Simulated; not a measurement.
# hypothetical Cs2CoO2: which magnetic order is lowest, part 3 of 3

A self-consistent run ends on one state, which hangs on the start. Several orders of hypothetical Cs2CoO2 are therefore started and their energies compared.

Plane-wave spin-polarised DFT; first run at PBEsol with U = 2.1 eV on Co d; each input names its own settings.

So far. Step 5 (Start 2: antiferro q=(0,0,1/2) +−): The run ends antiferromagnetic, with moments up to 2.13 μB, 1.03 meV an atom above the first run in free energy. Step 6 (Order 3, typed as antiferro q=(0,1/2,0) +−): The run ends antiferromagnetic, with moments up to 2.13 μB, 0.402 meV an atom below the first run in free energy. The relaxed cell has a = 4.346, c = 13.685 Å (conventional setting).

In doubt: couplings from runs with rigid moments are approximate, which bears on exchange couplings and what follows from them.

**7. Start 4: ferro +**

Level of this step: PBEsol with U = 2.1 eV on Co d; plane-wave spin-polarised DFT, collinear, default PAW files, self-consistent single point.

The same order again, its shells started from the orbital state of the lowest run.

Contents of input.yaml:

```yaml
crystal:
  lattice:
    - [-2.17289139, 2.17289139, 6.84262496]
    - [2.17289139, -2.17289139, 6.84262496]
    - [2.17289139, 2.17289139, -6.84262496]
  atoms:
    - { symbol: Cs, position: [0.34567431, 0.34567431, 0.0] }
    - { symbol: Cs, position: [0.65432569, 0.65432569, 0.0] }
    - { symbol: Co, position: [0.0, 0.0, 0.0], spin: 3.0 }
    - { symbol: O, position: [0.12528255, 0.12528255, 0.0] }
    - { symbol: O, position: [0.87471745, 0.87471745, 0.0] }
magnetization:
  spin_polarized: true
kpoints:
  mp_grid: { grid: [8, 8, 8] }
hamiltonian:
  xc: pbesol
  hubbard:
    occupation_matrices:
      a2_more:
        matrix:
          - [0.8405, 0.0, 0.0, 0.0003, 0.0]
          - [0.0, 0.9962, 0.0, 0.0, 0.0]
          - [0.0, 0.0, 0.9962, 0.0, 0.0]
          - [0.0003, 0.0, 0.0, 0.998, 0.0]
          - [0.0, 0.0, 0.0, 0.0, 0.9978]
      a2_less:
        matrix:
          - [0.7446, 0.0001, 0.0, -0.0059, 0.0]
          - [0.0001, 0.3409, 0.0, 0.0, 0.0]
          - [0.0, 0.0, 0.3425, 0.0, 0.0]
          - [-0.0059, 0.0, 0.0, 0.0066, 0.0]
          - [0.0, 0.0, 0.0, 0.0, 0.9921]
    sites:
      - { site: 2, l: d, u_eff: 2.1, starting_ns: [{ spin: up, occupation_matrix: a2_more }, { spin: down, occupation_matrix: a2_less }] }
scf:
  occupations: { method: fermi_dirac, width: 0.02 }
  lower_state_search: "off"
checkpoint:
  write: ground.run
  compress: false
  write_wavefunctions: false
  write_every: 100000
```

Launch:

```sh
> dft run input.yaml --threads 2 --pin off --max-ram 5120MiB --backend cpu --events-out ev --progress --plain --runs-dir out
```

Numbers of over 12 decimals in the logs are rounded to 6 here.

Output:

```text
[...]
Free energy (F): -17385.558207 eV
[...]
Internal energy: -17385.558207 eV  (E = F + TS)
E sigma→0 (E₀):  -17385.558207 eV
Fermi energy:    6.172124 eV
[...]
--- Specified on-site occupations, and those of the state reported ---
  electrons in the specified blocks: 7.2554 specified, 7.2567 found
[...]
Occupation matrices written to <dir>
[key lines of the parts left out:]
SCF converged after 15 iterations
Magnetization: 3.0000 μB (25.0000 up, 22.0000 down)
```

It took 40 s on 2 threads of Arm Neoverse V2, shared host; peak memory 1.1 GiB; 77 s of CPU time.

The run ends ferromagnetic, with moments up to 2.13 μB.

It ends on the same state as the earlier run of this order.

**8. Order 5, typed as antiferro q=(0,0,1/2) +−**

The same order again, its shells started from the orbital state of the lowest run.

input.yaml, as its differences from that of step 7:

```diff
@@ -4,9 +4,14 @@
     - [2.17289139, -2.17289139, 6.84262496]
-    - [2.17289139, 2.17289139, -6.84262496]
+    - [4.34578278, 4.34578278, -13.68524992]
   atoms:
     - { symbol: Cs, position: [0.34567431, 0.34567431, 0.0] }
+    - { symbol: Cs, position: [0.34567431, 0.34567431, 0.5] }
     - { symbol: Cs, position: [0.65432569, 0.65432569, 0.0] }
+    - { symbol: Cs, position: [0.65432569, 0.65432569, 0.5] }
     - { symbol: Co, position: [0.0, 0.0, 0.0], spin: 3.0 }
+    - { symbol: Co, position: [0.0, 0.0, 0.5], spin: -3.0 }
     - { symbol: O, position: [0.12528255, 0.12528255, 0.0] }
+    - { symbol: O, position: [0.12528255, 0.12528255, 0.5] }
     - { symbol: O, position: [0.87471745, 0.87471745, 0.0] }
+    - { symbol: O, position: [0.87471745, 0.87471745, 0.5] }
 magnetization:
@@ -14,3 +19,3 @@
 kpoints:
-  mp_grid: { grid: [8, 8, 8] }
+  mp_grid: { grid: [8, 8, 4] }
 hamiltonian:
@@ -34,3 +39,4 @@
     sites:
-      - { site: 2, l: d, u_eff: 2.1, starting_ns: [{ spin: up, occupation_matrix: a2_more }, { spin: down, occupation_matrix: a2_less }] }
+      - { site: 4, l: d, u_eff: 2.1, starting_ns: [{ spin: up, occupation_matrix: a2_more }, { spin: down, occupation_matrix: a2_less }] }
+      - { site: 5, l: d, u_eff: 2.1, starting_ns: [{ spin: up, occupation_matrix: a2_less }, { spin: down, occupation_matrix: a2_more }] }
 scf:
```

Output:

```text
[...]
Crystal: 10 atoms, lattice volume = 258.457 Å³
Basis set: ecut = 420 eV, 5045 PW (Γ)
Bands: 60, of which v1, the nominal top of the filled ones, is band 47 counted from 1 (46 counted from 0)
Symmetry: 2 space group operations
k-points: 132 of 256
[...]
Starting moments: Σ|m| = 6 μB on 2 of 10 sites
[...]
Free energy (F): -34771.106130 eV
[...]
Internal energy: -34771.106130 eV  (E = F + TS)
E sigma→0 (E₀):  -34771.106130 eV
Fermi energy:    6.069763 eV
[...]
--- Specified on-site occupations, and those of the state reported ---
  electrons in the specified blocks: 14.5108 specified, 14.5080 found
[...]
Occupation matrices written to <dir>
[key lines of the parts left out:]
SCF converged after 17 iterations
Magnetization: 0.0000 μB (47.0000 up, 47.0000 down)
```

Elapsed: 89 s, on 2 threads; peak memory 2.9 GiB; 3 min of CPU time.

The run ends antiferromagnetic, with moments up to 2.13 μB, 1.03 meV an atom above the first run in free energy.

It ends on the same state as the earlier run of this order.

**9. Ranking**

Lowest of the starts tried; no proof of the ground state. Ranking, by row:

| typed order | final state | order kept | energy over the lowest (meV an atom) | energy (meV a magnetic atom) | largest moment (μB) | net moment (μB a cell) | atoms |
| --- | --- | --- | --- | --- | --- | --- | --- |
| antiferro q=(0,1/2,0) +- | antiferromagnetic | yes | 0 | 0 | 2.125 | 0 | 10 |
| ferro + | ferromagnetic | yes | 0.402 | 2.01 | 2.129 | 3 | 5 |
| antiferro q=(0,0,1/2) +- | antiferromagnetic | yes | 1.43 | 7.151 | 2.127 | 0 | 10 |

**10. Against a Heisenberg model**

Couplings from a run on the lowest state (rigid moments), for some of the shells:

| pair | distance (Å) | mean J (meV) | range within the shell (meV) |
| --- | --- | --- | --- |
| Co–Co | 4.35 | 0.621 | 0.16 |
| Co–Co | 6.15 | -0.550 | 0 |
| Co–Co | 7.50 | 0.0129 | 0 |
| Co–Co | 8.69 | 0.00566 | 0 |
| Co–Co | 9.70 | 1.9e-4 | 0 |

With E = −Σ J e·e over ordered pairs, summed pair by pair out to 9.72 Å, the orders cost (meV a magnetic atom):

| typed order | self-consistent | from the couplings |
| --- | --- | --- |
| antiferro q=(0,1/2,0) +- | 0.0 | 0.0 |
| ferro + | 2.0 | 2.1 |
| antiferro q=(0,0,1/2) +- | 7.2 | 7.2 |

**11. Summary of results**

```yaml
lowest_state_found: antiferromagnetic (typed antiferro q=(0,1/2,0) +−)
largest_site_moment_in_that_state: 2.13 μB
net_moment_a_cell_in_that_state: 0 μB
next_state: ferromagnetic, 2.01 meV a magnetic atom higher
```

In words: Of the runs that finished, the antiferromagnetic state from the start «antiferro q=(0,1/2,0) +−» lies lowest, with moments up to 2.13 μB, 2.0 meV a magnetic atom below the next, a ferromagnetic state. The moments on Co change by no more than 1 % between the orders, so they keep their size. The couplings rank the orders as the self-consistent runs do; the largest miss is 0.128 meV, on an order at 2.01 meV. Over both relaxations the volume changed by -2.1 %. The shortest Co–Co distance went from 4.41 to 4.35 Å.

**Limits.** Only the starts of this study were tried, which is no proof of the ground state: further patterns and wavevectors are not in the ranking. The program's own search for lower states was off in the run that this rests on. The compound is invented; its stability against other structures was not tested.

[Logs and program files are shortened in this print: banners, set-up blocks, solver, clock and traceback lines can be left out without a mark of their own.]

[Logs are printed without paths, hosts, clocks, repeated set-up lines and the standing remarks that a program may print on its own settings, such as how far it seeks lower states.]

[Hosts, paths, dates, database ids (printed as entryN), source tags and the programs' standing remarks are cut or masked in the printed files.]

[Where a cell is said to come from a database of computed structures, the database is the Materials Project.]
